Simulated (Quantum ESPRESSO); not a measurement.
# Bands by layer and vacuum level of monolayer T-CdBr2, strain +2 %

How far below the vacuum do the levels of monolayer T-CdBr2, strain +2 % lie, and where along the normal do they sit? Spin–orbit coupling is left out of the bands unless a step names it.

Calculated with Quantum ESPRESSO 7.5; DFT, PBEsol, plane waves, ultrasoft GBRV pseudopotentials, scalar-relativistic.

Report form: the programs' logs are mostly left out.

## (1) Starting point

The cell holds 3 atoms: 2 Br and 1 Cd. Its edges and angles: a = 4.029 Å, b = 4.029 Å, c = 18.112 Å, α = 90.0°, β = 90.0°, γ = 120.0°. It derives from CdBr2. How the cell was made: sheets cut from a layered crystal; 1 sheet; biaxial strain (%): 2. Regions: L1, 1 atom (1 Br); L2, 1 atom (1 Cd); L3, 1 atom (1 Br). Vacuum lies along c.

## (2) Relaxation

Levels and vacuum steps follow bond lengths, so the atoms are relaxed first. A dispersion term is on.

Input file relax.in:

```
&control
  calculation = 'relax'
  prefix = 'pes'
  outdir = './tmp'
  pseudo_dir = './pp'
  tprnfor = .true.
  nstep = 45
  forc_conv_thr = 0.00117
/
&system
  ibrav = 0
  nat = 3
  ntyp = 2
  ecutwfc = 40.0
  ecutrho = 200.0
  occupations = 'smearing'
  nbnd = 21
  smearing = 'fd'
  degauss = 0.00147
  vdw_corr = 'dft-d3'
  dftd3_version = 4
/
&electrons
  conv_thr = 1.8e-08
  mixing_beta = 0.3
  electron_maxstep = 120
  mixing_mode = 'local-TF'
/
&ions
/
ATOMIC_SPECIES
Br 79.9040 br_pbesol_v1.4.uspp.F.UPF
Cd 112.4140 cd_pbesol_v1.uspp.F.UPF
CELL_PARAMETERS angstrom
 4.029000000 0.000000000 0.000000000
 -2.014500000 3.489216352 0.000000000
 0.000000000 0.000000000 18.111666667
ATOMIC_POSITIONS crystal
Br 0.333333333 0.666666667 0.585902273
Cd 0.666666667 0.333333333 0.500000000
Br 0.000000000 0.000000000 0.414097727
K_POINTS automatic
6 6 1 0 0 0
```

The run is started by

```bash
$ OMP_NUM_THREADS=1 mpirun -n 4 pw.x -nk 4 -in relax.in > relax.out
```

Wall time 4.7 min (4 MPI ranks of Intel Xeon at 2.50GHz (Skylake/Cascade Lake), shared host); 19 min of CPU time.

Step by step:

| step | energy less that of the first step (eV) | largest force (eV/Å) |
| --- | --- | --- |
| 1 | 0.0000 | 0.1750 |
| 2 | -0.0012 | 0.1568 |
| 3 | -0.0024 | 0.1359 |
| 4 | -0.0038 | 0.1043 |
| 5 | -0.0052 | 0.0560 |
| 6 | -0.0058 | 0.0008 |

The atoms that moved most (Å):

| atom | dx | dy | dz | length |
| --- | --- | --- | --- | --- |
| Br1 | 0.000 | 0.000 | -0.033 | 0.033 |
| Br3 | 0.000 | 0.000 | 0.033 | 0.033 |

Final coordinates:

```xyz
3
Lattice="4.0290 0.0000 0.0000 -2.0145 3.4892 0.0000 0.0000 0.0000 18.1117" Properties=species:S:1:pos:R:3
Br    0.0000    2.3261   10.5789
Cd    2.0145    1.1631    9.0558
Br    0.0000    0.0000    7.5328
```

Numbers from this step:

```
free energy       : -2663.0226 eV
Fermi energy      : -2.482 eV
gap on the k-mesh : 3.281 eV
```

The relaxation ends 1.9 meV an atom lower, with a largest force of 7.7e-4 eV/Å.

## (3) Self-consistent run

The self-consistent run comes first.

Input file scf.in:

```
&control
  calculation = 'scf'
  prefix = 'pes'
  outdir = './tmp'
  pseudo_dir = './pp'
  tprnfor = .true.
/
&system
  ibrav = 0
  nat = 3
  ntyp = 2
  ecutwfc = 40.0
  ecutrho = 200.0
  occupations = 'smearing'
  nbnd = 21
  smearing = 'fd'
  degauss = 0.00147
/
&electrons
  conv_thr = 1.8e-08
  mixing_beta = 0.3
  electron_maxstep = 120
  mixing_mode = 'local-TF'
/
ATOMIC_SPECIES
Br 79.9040 br_pbesol_v1.4.uspp.F.UPF
Cd 112.4140 cd_pbesol_v1.uspp.F.UPF
CELL_PARAMETERS angstrom
 4.029000220 0.000000000 0.000000000
 -2.014500110 3.489214910 0.000000000
 0.000000000 0.000000000 18.111669420
ATOMIC_POSITIONS crystal
Br 0.333333330 0.666666670 0.584092380
Cd 0.666666670 0.333333330 0.500000000
Br 0.000000000 0.000000000 0.415907620
K_POINTS automatic
6 6 1 0 0 0
```

The run is started by

```bash
$ OMP_NUM_THREADS=1 mpirun -n 4 pw.x -nk 4 -in scf.in > scf.out
```

The job ended after 96 s (4 MPI ranks; 6.4 min of CPU time).

Numbers from this step:

```yaml
free_energy: -2662.5565 eV
```

## (4) Planar potential and vacuum level

pp.x writes the bare plus Hartree potential and average.x takes its planar mean, whose flat part in the vacuum is the vacuum level.

Input file pp.in:

```
&inputpp
  prefix = 'pes'
  outdir = './tmp'
  filplot = 'v.dat'
  plot_num = 11
/
```

Input file average.in:

```
1
v.dat
1.0
400
3
3.779
```

The run is started by

```bash
$ OMP_NUM_THREADS=1 pp.x -in pp.in > pp.out
$ OMP_NUM_THREADS=1 average.x < average.in > average.out
```

Run time: 5.5 s. Hardware: 1 MPI rank.

This step gave:

```yaml
ionisation_potential_upper_face: 7.269 eV
upper_vacuum_level_less_the_lowest_empty_level_kohn_sham_affinity: 3.988 eV
ionisation_potential_lower_face: 7.269 eV
```

From the valence-band maximum. Planar mean, electrostatic potential against z:

| z (Å) | planar mean, electrostatic potential (eV) |
| --- | --- |
| 0.0 | 7.27 |
| 0.5 | 7.27 |
| 1.0 | 7.27 |
| 1.5 | 7.27 |
| 2.0 | 7.27 |
| 2.5 | 7.27 |
| 3.0 | 7.27 |
| 3.5 | 7.27 |
| 4.0 | 7.27 |
| 4.5 | 7.27 |
| 5.0 | 7.26 |
| 5.5 | 7.21 |
| 6.0 | 6.96 |
| 6.5 | 5.75 |
| 7.0 | 1.99 |
| 7.5 | 8.72 |
| 8.0 | 0.254 |
| 8.5 | -1.92 |
| 9.0 | -4.14 |
| 9.5 | -2.52 |
| 10.0 | -1.10 |
| 10.5 | 8.25 |
| 11.0 | 3.00 |
| 11.5 | 5.10 |
| 12.0 | 6.83 |
| 12.5 | 7.18 |
| 13.0 | 7.25 |
| 13.5 | 7.27 |
| 14.0 | 7.27 |
| 14.5 | 7.27 |
| 15.0 | 7.27 |
| 15.5 | 7.27 |
| 16.0 | 7.27 |
| 16.5 | 7.27 |
| 17.0 | 7.27 |
| 17.5 | 7.27 |
| 18.0 | 7.27 |

## (5) Bands by layer

The bands are solved at chosen points on the fixed potential, and their plane-wave coefficients give each state's share by layer.

Input file bands.in:

```
&control
  calculation = 'bands'
  prefix = 'pes'
  outdir = './tmp'
  pseudo_dir = './pp'
  verbosity = 'high'
/
&system
  ibrav = 0
  nat = 3
  ntyp = 2
  ecutwfc = 40.0
  ecutrho = 200.0
  occupations = 'smearing'
  nbnd = 21
  smearing = 'fd'
  degauss = 0.00147
/
&electrons
  conv_thr = 1.8e-08
  mixing_beta = 0.3
  electron_maxstep = 120
  mixing_mode = 'local-TF'
  diago_full_acc = .true.
/
ATOMIC_SPECIES
Br 79.9040 br_pbesol_v1.4.uspp.F.UPF
Cd 112.4140 cd_pbesol_v1.uspp.F.UPF
CELL_PARAMETERS angstrom
 4.029000220 0.000000000 0.000000000
 -2.014500110 3.489214910 0.000000000
 0.000000000 0.000000000 18.111669420
ATOMIC_POSITIONS crystal
Br 0.333333330 0.666666670 0.584092380
Cd 0.666666670 0.333333330 0.500000000
Br 0.000000000 0.000000000 0.415907620
K_POINTS crystal
48
 0.33333333 0.33333333 0.00000000 1
 0.31666667 0.31666667 0.00000000 1
 0.30000000 0.30000000 0.00000000 1
 0.28333333 0.28333333 0.00000000 1
 0.26666667 0.26666667 0.00000000 1
 0.25000000 0.25000000 0.00000000 1
 ! [... 40 more points ...]
 0.36666667 0.26666667 0.00000000 1
 0.35000000 0.30000000 0.00000000 1
```

The run is started by

```bash
$ OMP_NUM_THREADS=1 mpirun -n 4 pw.x -nk 4 -in bands.in > bands.out
```

Wall time 3 min (4 MPI ranks).

A(k,E), total over k along the path and E. Zero: valence-band maximum.

Ten even steps from '0' (0.0 eV⁻¹) to '9' (5.4 eV⁻¹), each cell a mean:
```
122222222000000012322000012221
000000001220001210001223210000
000000000012221000000000000000
000000000000000000000000000000
000000000000000000000000000000
000000000000000000000000000000
000000000000000000000000000000
000000000000000000000000000000
000000000123432221111111100000
555445667768886544455555556555
001123333775457776310000000000
002321255100000132356555543100
332334410000000002310000123443
655331000000000000022100001355
000000011222222211000123322000
222223221100000112222222222222
000000000000000000000011111000
000000000000000000000000000000
000000000000000000000000000000
000000000000000000000000000000
000000000000000000000000000000
999988776655555667788899999999
```
Columns: k along the path (Å⁻¹) from 0 to 2.46; rows upwards: E (eV) from -6.50 to 4.45.

A(k,E), top over k along the path and E. Zero: valence-band maximum.

Ten even steps from '0' (0.00 eV⁻¹) to '9' (1.57 eV⁻¹), each cell a mean:
```
111221221000000012221000012211
000000000210001210000122210000
000000000002221000000000000000
000000000000000000000000000000
000000000000000000000000000000
000000000000000000000000000000
000000000000000000000000000000
000000000000000000000000000000
000000000124543222211111100000
665556678889998654555566666666
011124444886568887410000000000
002331256100000132466665543200
443234410000000002310000133444
555331000000000000022100001355
000000001112222110000123322000
222222211000000011222211111222
000000000000000000000001110000
000000000000000000000000000000
000000000000000000000000000000
000000000000000000000000000000
000000000000000000000000000000
000000000000000000000000000000
```
Columns: k along the path (Å⁻¹) from 0 to 2.46; rows upwards: E (eV) from -6.50 to 4.45.

A(k,E), middle over k along the path and E. Zero: valence-band maximum.

Ten even steps from '_' (0.00 eV⁻¹) to '@' (3.60 eV⁻¹), each cell a mean:
```
____............__________________......____________....____
____________________________________________......__________
____________________________________________________________
____________________________________________________________
____________________________________________________________
____________________________________________________________
____________________________________________________________
____________________________________________________________
____________________________________________________________
____________________________________________________________
____________________________________________________________
____________________________________________________________
____________________________________________________________
......__________________________________________________....
____________________________________________________________
____________________________________________________________
____________________________________________________________
____________________________________________________________
____________________________________________________________
____________________________________________________________
____________________________________________________________
@@@@@@%%%%####******++++++++++******######%%%%%%%%%%%%@@@@@@
```
Columns: k along the path (Å⁻¹) from 0 to 2.46; rows upwards: E (eV) from -6.50 to 4.45.

Peaks of A(k,E) at the labelled points: for each region the eleven nearest the zero at most, each over 6 % of that point's highest, and the highest may be left out; weight and spread sum the levels within three half widths or 0.3 eV, so near peaks share levels. Peaks of the spectral function, the first 40 of 49 rows:

| point | weight on | E (eV) | A (1/eV) | weight near the peak | rms spread of levels (eV) |
| --- | --- | --- | --- | --- | --- |
| K | total | -3.44 | 4.01 | 1 | 0 |
| K | total | -2.18 | 8.149 | 2 | 0 |
| K | total | -1.8 | 4.352 | 1 | 0 |
| K | total | -0.34 | 7.982 | 2 | 0 |
| K | total | 4.5 | 3.984 | 1 | 0 |
| K | top | -3.44 | 0.925 | 0.231 | 0 |
| K | top | -2.18 | 2.288 | 0.559 | 0 |
| K | top | -1.8 | 1.513 | 0.354 | 0 |
| K | top | -0.34 | 2.513 | 0.63 | 0 |
| K | top | 4.5 | 0.932 | 0.234 | 0 |
| K | middle | -3.44 | 0.805 | 0.2 | 0 |
| K | middle | -2.18 | 1.272 | 0.317 | 0 |
| K | middle | -0.34 | 0.71 | 0.177 | 0 |
| K | middle | 4.5 | 1.103 | 0.277 | 0 |
| Γ | total | -2.94 | 3.992 | 1 | 0 |
| Γ | total | -0.62 | 5.643 | 3 | 0.08 |
| Γ | total | -0.46 | 8.94 | 3 | 0.08 |
| Γ | total | 0 | 8.233 | 2 | 0 |
| Γ | total | 3.28 | 3.988 | 1 | 0 |
| Γ | top | -2.94 | 0.939 | 0.235 | 0 |
| Γ | top | -0.46 | 3.081 | 0.984 | 0.077 |
| Γ | top | 0 | 2.948 | 0.718 | 0 |
| Γ | top | 3.28 | 0.872 | 0.218 | 0 |
| Γ | middle | -2.94 | 0.914 | 0.229 | 0 |
| Γ | middle | -0.62 | 0.446 | 0.17 | 0.084 |
| Γ | middle | -0.46 | 0.38 | 0.17 | 0.084 |
| Γ | middle | 0 | 0.424 | 0.103 | 0 |
| Γ | middle | 3.28 | 0.763 | 0.192 | 0 |
| M | total | -6.4 | 9.288 | 4 | 0.121 |
| M | total | -3.52 | 4.019 | 1 | 0 |
| M | total | -2.72 | 4.058 | 1 | 0 |
| M | total | -1.4 | 5.526 | 2 | 0.056 |
| M | total | -1.32 | 5.535 | 2 | 0.056 |
| M | total | -0.2 | 5.154 | 2 | 0.066 |
| M | total | -0.1 | 5.153 | 2 | 0.066 |
| M | total | 3.82 | 3.986 | 1 | 0 |
| M | top | -3.52 | 0.956 | 0.238 | 0 |
| M | top | -2.72 | 1.201 | 0.297 | 0 |
| M | top | -1.4 | 1.692 | 0.608 | 0.056 |
| M | top | -1.32 | 1.669 | 0.608 | 0.056 |

States with weight above 0.08 nearest the zero at K of the zone, within the window kept, -6.8 to 4.5 eV (levels that the program groups as degenerate share a row):

| E (eV) | weight, total | weight, top | weight, middle |
| --- | --- | --- | --- |
| -6.60 | 2.00 | 0.08 | 1.01 |
| -6.48 | 2.00 | 0.05 | 1.69 |
| -6.46 | 1.00 | 0.03 | 0.46 |
| -3.44 | 1.00 | 0.23 | 0.20 |
| -2.17 | 2.00 | 0.56 | 0.32 |
| -1.80 | 1.00 | 0.35 | 0.02 |
| -0.33 | 2.00 | 0.63 | 0.18 |
| 4.50 | 1.00 | 0.23 | 0.28 |

States with weight above 0.08 nearest the zero at Γ of the zone, within the window kept, -6.8 to 4.5 eV (levels that the program groups as degenerate share a row):

| E (eV) | weight, total | weight, top | weight, middle |
| --- | --- | --- | --- |
| -6.65 | 1.00 | 0.04 | 0.51 |
| -6.49 | 2.00 | 0.02 | 1.31 |
| -2.94 | 1.00 | 0.23 | 0.23 |
| -0.62 | 1.00 | 0.28 | 0.10 |
| -0.45 | 2.00 | 0.70 | 0.07 |
| 0.00 | 2.00 | 0.72 | 0.10 |
| 3.28 | 1.00 | 0.22 | 0.19 |

States with weight above 0.08 nearest the zero at M of the zone, within the window kept, -6.8 to 4.5 eV (levels that the program groups as degenerate share a row):

| E (eV) | weight, total | weight, top | weight, middle |
| --- | --- | --- | --- |
| -6.51 | 1.00 | 0.05 | 0.45 |
| -6.40 | 1.00 | 0.00 | 0.83 |
| -6.36 | 1.00 | 0.04 | 0.60 |
| -3.51 | 1.00 | 0.24 | 0.20 |
| -2.72 | 1.00 | 0.30 | 0.12 |
| -1.41 | 1.00 | 0.31 | 0.09 |
| -1.30 | 1.00 | 0.30 | 0.13 |
| -0.21 | 1.00 | 0.28 | 0.11 |
| -0.08 | 1.00 | 0.38 | 0.03 |
| 3.83 | 1.00 | 0.22 | 0.27 |

## (6) Results

| Item | Value |
| --- | --- |
| ionisation potential | 7.27 eV |
| electron affinity (Kohn–Sham) | 3.99 eV |

**Reading.** The valence top of monolayer T-CdBr2, strain +2 % lies 7.27 eV below the vacuum and the lowest empty level 3.99 eV. The gap on the path is direct at Γ. The strain counts from the parent's lattice, not from this functional's own. Spin–orbit coupling is left out, which matters for the heavy atoms here. The affinity uses the Kohn–Sham gap, which is too small, so the true affinity is lower and the true ionisation potential usually higher.

[Logs are printed without paths, hosts, clocks, repeated set-up lines and the standing remarks that a program may print on its own settings, such as how far it seeks lower states.]

[Hosts, paths, dates, database ids (printed as entryN), source tags and the programs' standing remarks are cut or masked in the printed files.]

[Maps of the electrostatic potential energy from the unnamed code leave out the sawtooth potential of an applied field or a dipole correction, so their vacuum need not be flat; work functions include it.]
